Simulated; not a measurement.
# SnO2 (P4_2/mnm): Ta_Sn, q = +1, part 2 of 2

Aim: the structure, spin and electronic states of Ta_Sn in SnO2 (P4_2/mnm) with charge +1. The model is a cell of 72 host atoms with 1 Sn taken out and 1 Ta put in.

Plane-wave PAW DFT, r2SCAN; relaxation and single points of a defect supercell at fixed charge in a uniform background.

So far: The starting structure; Relaxation, r2SCAN.

## (3) Single point on the relaxed structure

Level of this step: plane-wave PAW DFT, r2SCAN; single point of a charged defect supercell on the structure relaxed with r2SCAN; PAW set soft_1.

The relaxed structure is kept and the sampling changed to a 2×2×2 shifted mesh. This run also reports how far each state near the gap is spread.

The sampling is now a 2×2×2 shifted mesh.

Contents of qp1.point/input.yaml:

```yaml
crystal:
  checkpoint: "../qp1.relax.run"
  host: checkpoint
total_charge: 1
basis:
  ecutwfc: 500
  xc_grid: 2
hamiltonian:
  xc: r2scan
  pseudopotentials: { kind: paw, paw: { folder: soft_1 } }
kpoints:
  mp_grid: { grid: [2, 2, 2], shift: [0.5, 0.5, 0.5] }
scf:
  occupations: { method: fermi_dirac, width: 0.01 }
  max_iter: 100
output:
  forces: true
  eigenvalues: true
  charged_corrections:
    epsilon: [4.6, 4.6, 4.91]
    static_epsilon: [13.48, 13.48, 10.42]
    defect_position: [0.5, 0.5, 0.666667]
  eigenstates: { localisation: true }
  populations: true
  band_densities: [{ bands: [v1, v1] }, { bands: [c1, c1] }]
  write_density: true
  write_potential: true
  volumetric_format: npy
checkpoint:
  read: "../qp1.relax.run"
  write: "../qp1.point.run"
  compress: false
  write_wavefunctions: false
  write_every: 100000
```

Started as:

```bash
$ dft run input.yaml --threads 4 --pin off --max-ram 15073MiB --backend cpu --events-out ev --progress --plain --runs-dir out
```

Numbers of over 12 decimals in the logs are rounded to 6 here.

Log:

```text
[...]
crystal.checkpoint: the structure is that of <dir>, a `relax` run, at its step 6: its result, under r2scan at a charge of 1 e; 72 atoms read, 0 with a starting moment; crystal.structure_sha256 for this input is
[...]
Crystal: 72 atoms, lattice volume = 869.415 Å³
Basis set: ecut = 500 eV, 22119 PW (Γ), exchange–correlation on 144×144×144 points (8 copies of the dense FFT grid, shifted against one another)
Bands: 383, of which v1, the nominal top of the filled ones, is band 311 counted from 1 (310 counted from 0)
Symmetry: 1 space group operations
[...]
k-points: 4 of 8 (time reversal used)
[...]
SCF iter   5: F=-176152.272596 eV  HF=-176152.272596 eV  |F-HF|=5.79e-9  |Δ(HF+E_count)|=   4.46e-8  Δρ=2.65e-6  dr2=4.38e-8  dr2_τ=5.42e-9  ethr=1.61e-11  ⟨swp⟩=13.0  Hψ=10695  notcnv=0
SCF 1 converged in 5 iterations: F = -176152.272596 eV  dr2 = 4.38e-8
[...]
SCF converged after 5 iterations
Free energy (F): -176152.272596 eV
[...]
Internal energy: -176152.272596 eV  (E = F + TS)
E sigma→0 (E₀):  -176152.272596 eV
Fermi energy:    10.343476 eV
[...]
--- Forces (eV/Å), atoms counted from 1 ---
  atom   1  Sn     0.00802403     0.00736740    -0.00268658
  atom   2  Sn     0.00086224     0.00134007     0.00442439
  [... 15 atoms left out ...]
  atom  18  O     -0.00828337    -0.00819569     0.00099784
  [... 9 atoms left out ...]
  atom  28  O     -0.00856923    -0.00054768    -0.00057329
  [... 5 atoms left out ...]
  atom  34  O      0.00073311     0.00802314     0.00022033
  [... 1 atom left out ...]
  atom  36  O     -0.00292052    -0.00266394     0.00046433
  [... 8 atoms left out ...]
  atom  45  O     -0.00080770    -0.00770381    -0.00018358
  [... 5 atoms left out ...]
  atom  51  O      0.00751416     0.00158354    -0.00075952
  [... 4 atoms left out ...]
  atom  56  Sn    -0.00161607    -0.00153788     0.00289484
  [... 5 atoms left out ...]
  atom  62  Sn     0.00164387     0.00165958    -0.00212138
  [... 5 atoms left out ...]
  atom  68  Ta     0.00083919    -0.00135878     0.00021293
  [... 2 atoms left out ...]
  atom  71  O      0.00807996     0.00812047    -0.00084241
  [... 1 atom left out ...]
  max |Σ_I F_I| component: 3.44e-4 eV/Å
[...]
F Makov-Payne    = n/a  (the rows are of the electrons' constant alone; dft place-levels tells what screens the charge)
[...]
--- Band table (eV) ---
[...]
[... further k-points left out ...]
--- Löwdin populations: 72 sites ---
  site symbol       q [e]
     0     Sn     12.1348
     1     Sn     12.1317
  [... 15 atoms left out ...]
    17      O      6.7880
  [... 9 atoms left out ...]
    27      O      6.7805
  [... 5 atoms left out ...]
    33      O      6.7805
  [... 1 atom left out ...]
    35      O      6.8590
  [... 8 atoms left out ...]
    44      O      6.7806
  [... 5 atoms left out ...]
    50      O      6.7806
  [... 4 atoms left out ...]
    55     Sn     12.1293
  [... 5 atoms left out ...]
    61     Sn     12.1293
  [... 5 atoms left out ...]
    67     Ta     11.1180
  [... 2 atoms left out ...]
    70      O      6.7880
  [... 1 atom left out ...]
  spilling = 0.004950 (of n_electrons = 622.000000)
--- Band densities, each state counted as filled ---
  window                                       electrons  max residual (eV)  cut levels
  bands: [v1, v1]                               2.000000             1.1e-9           0
  bands: [c1, c1]                               2.000000             2.1e-4           0
```

Elapsed: 2.4 min, on 4 threads of Arm Neoverse V2, shared host; peak memory 7.2 GiB.

Under r2SCAN at a 2×2×2 shifted mesh the largest force component on this structure is 0.01 eV/Å.

From eigenstates.tsv, first k-point; energies on the run's zero. The participation number counts the atoms that a state is spread over, of 72; bands count from 0.

```
spin  band  energy (eV)  occupation  participation  largest share on  share
both   305        8.378        2.00           35.5               O36   0.04
both   306        8.388        2.00           31.6               O17   0.06
both   307        8.450        2.00           31.1                O5   0.06
both   308        8.474        2.00           32.3               O29   0.05
both   309        8.482        2.00           44.4               O15   0.03
both   310        8.798        2.00           46.4                O9   0.03
both   311       11.905        0.00           68.8               Sn1   0.02
both   312       12.343        0.00            4.0              Ta68   0.49
both   313       13.239        0.00            4.8              Ta68   0.44
both   314       13.300        0.00           32.6              Ta68   0.12
both   315       13.536        0.00           45.4              Ta68   0.06
```

Under r2SCAN at the first k-point of a 2×2×2 shifted mesh, the highest filled state is spread over 46 of 72 atoms, and the lowest empty one, 3.11 eV above it, is spread over 69 of 72 atoms.

Valence electrons by atom (Löwdin), nearest atoms first, with the excess over far atoms of the same element, which can also hold differences between inequivalent host sites (the log counts sites from 0):

```
atom  distance from the centre (Å)  electrons  excess
Ta68                          0.00     11.118       -
 O34                          1.99      6.781  -0.077
 O51                          1.99      6.781  -0.077
 O28                          2.00      6.781  -0.077
 O45                          2.00      6.781  -0.077
 O71                          2.00      6.788  -0.069
 O18                          2.01      6.788  -0.069
Sn56                          3.20     12.129  -0.005
```

Smooth density of the highest filled band in the ab plane at fractional z = 0.667, through the centre, with atoms of Sn and O and Ta within 0.45 Å of it.

Ten steps, logarithmic in the rise over the least value, from '0' (0.000 Å⁻³) to '9' (0.074 Å⁻³), each cell a mean:
```
000000112210000000001221000
000000245530000000012454100
000000368942100000014796221
000000258996310000014789842
000000011786310000001159742
012331001454200122100035431
125762000121001355200012110
137985310000001478421000000
024699630000001357863000000
000377520000000015752000000
000233210000000002321000000
000011100000000000110000000
000000011110000000001221000
000000124520000000012454100
000000147842100000014797221
000000136786300000013689852
000000000675210000001159852
012331000333101233200035431
125762000010001467400012110
136985420000002589643100000
024699630000001368984100000
000377520000000015864100000
000133210000000013432000000
000011100000000000111000000
```
Columns run along a (9.5 Å), rows up along b (9.5 Å). Atoms in or near the plane, at fractional coordinates: Sn at (0.00, 0.00), O at (0.15, 0.15), O at (0.35, 0.35), Sn at (0.00, 0.50), O at (0.15, 0.65), O at (0.35, 0.85), Sn at (0.50, 0.00), O at (0.65, 0.15), O at (0.85, 0.35), Ta at (0.50, 0.50), O at (0.65, 0.65), O at (0.85, 0.85).

Smooth density of the lowest empty band in the ab plane at fractional z = 0.667, through the centre, with atoms of Sn and O and Ta within 0.45 Å of it.

Ten even steps from '0' (-0.36 × 1e-2 Å⁻³) to '9' (4.35 × 1e-2 Å⁻³), each cell a mean:
```
012110000011100111000001110
121110000111111111000000111
111110012321111111000133111
111110014741011110000156200
000001012321000000000123100
000000000000000000000000000
000121000000000011210000000
001373101111110016930000000
111353100111111113620001111
111111000112321111100001111
111100001123310011000001111
011110000112111111100001110
012110000111011321100001110
121110000011013321100001111
111100002211112211100123111
111000016931011111100266200
000000013620000000110133100
000000000100000000000001000
000111000000000001110100000
001353100000000014520011000
101363100011111125520001111
111111000111121111110001112
111100000111111110000001121
011110000111100111000001110
```
Columns run along a (9.5 Å), rows up along b (9.5 Å). Atoms in or near the plane, at fractional coordinates: Sn at (0.00, 0.00), O at (0.15, 0.15), O at (0.35, 0.35), Sn at (0.00, 0.50), O at (0.15, 0.65), O at (0.35, 0.85), Sn at (0.50, 0.00), O at (0.65, 0.15), O at (0.85, 0.35), Ta at (0.50, 0.50), O at (0.65, 0.65), O at (0.85, 0.85).

Electrostatic potential energy in the ab plane at fractional z = 0.667, through the centre, with atoms of Sn and O and Ta within 0.45 Å of it. With pseudopotentials it is smooth inside the atoms' cores, unlike the true potential.

Ten even steps from '0' (-33 eV) to '9' (16 eV), each cell a mean:
```
953799999973597358999998537
336899999776333478999987743
678999984126767889999621477
999999971015999999998400389
999999984238999999998622699
999998888899999999988888999
999757889999999986688899999
997102799999999830158999999
886102799998888720059999988
457547999987544653489999864
534899999974000268999998634
973799999872000058999998539
953799999973000158999998537
336899999776311478999987743
678999984115766789999721477
999999982005988999999400289
999999985238999999998622599
999998888899999999988888999
999756889999999986588899999
997202799999999941048999999
886102799999888830049999988
457546999987544664589999864
534899999984354368999998634
963799999973699458999998539
```
Columns run along a (9.5 Å; values clipped at the 3rd and 97th percentile), rows up along b (9.5 Å). Atoms in or near the plane, at fractional coordinates: Sn at (0.00, 0.00), O at (0.15, 0.15), O at (0.35, 0.35), Sn at (0.00, 0.50), O at (0.15, 0.65), O at (0.35, 0.85), Sn at (0.50, 0.00), O at (0.65, 0.15), O at (0.85, 0.35), Ta at (0.50, 0.50), O at (0.65, 0.65), O at (0.85, 0.85).

## (4) Summary of results

| Quantity | Value |
| --- | --- |
| charge | +1 |
| total moment | none, the run has no spin polarisation |
| energy gained in the first finished relaxation of this state as set up | 2.33 eV, from the randomly displaced start |
| largest displacement from the ideal sites | 0.08 Å |
| neighbours of Ta68 | O 1.99, O 1.99, O 1.99, O 1.99, O 2.01, O 2.01 Å |
| move of Ta68 off its site | 0.00 Å |
| highest filled state at the first k-point | spread over 46 of 72 atoms |
| lowest empty state at the first k-point | 3.11 eV above it, spread over 69 of 72 atoms |

**Reading.** At charge +1 the cell relaxes by 2.33 eV from its start (a figure that depends in part on that start) in its first finished relaxation; after the last one (r2SCAN) atoms stand up to 0.08 Å from the ideal sites; at the first k-point the highest filled state is spread over 46 of 72 atoms and the lowest empty one lies 3.11 eV above it. The energy fell by 2.330 eV from the randomly displaced start; against the sites as typed, O45 ends farthest off, by 0.08 Å, once the mean shift is taken out. Keep in mind: r2SCAN makes the gap too small and tends to spread out bound carriers; spin–orbit coupling, which can matter with heavy atoms, is left out.

[Logs are printed without paths, hosts, clocks, repeated set-up lines and the standing remarks that a program may print on its own settings, such as how far it seeks lower states.]

[Hosts, paths, dates, database ids (printed as entryN), source tags and the programs' standing remarks are cut or masked in the printed files.]

[A defect's name tells the site on which it was built; relaxed atoms can leave that site.]

[For some hosts the program warned that the k-mesh of the response run may be too coarse for force constants and the static dielectric constant; such warnings are not shown here.]
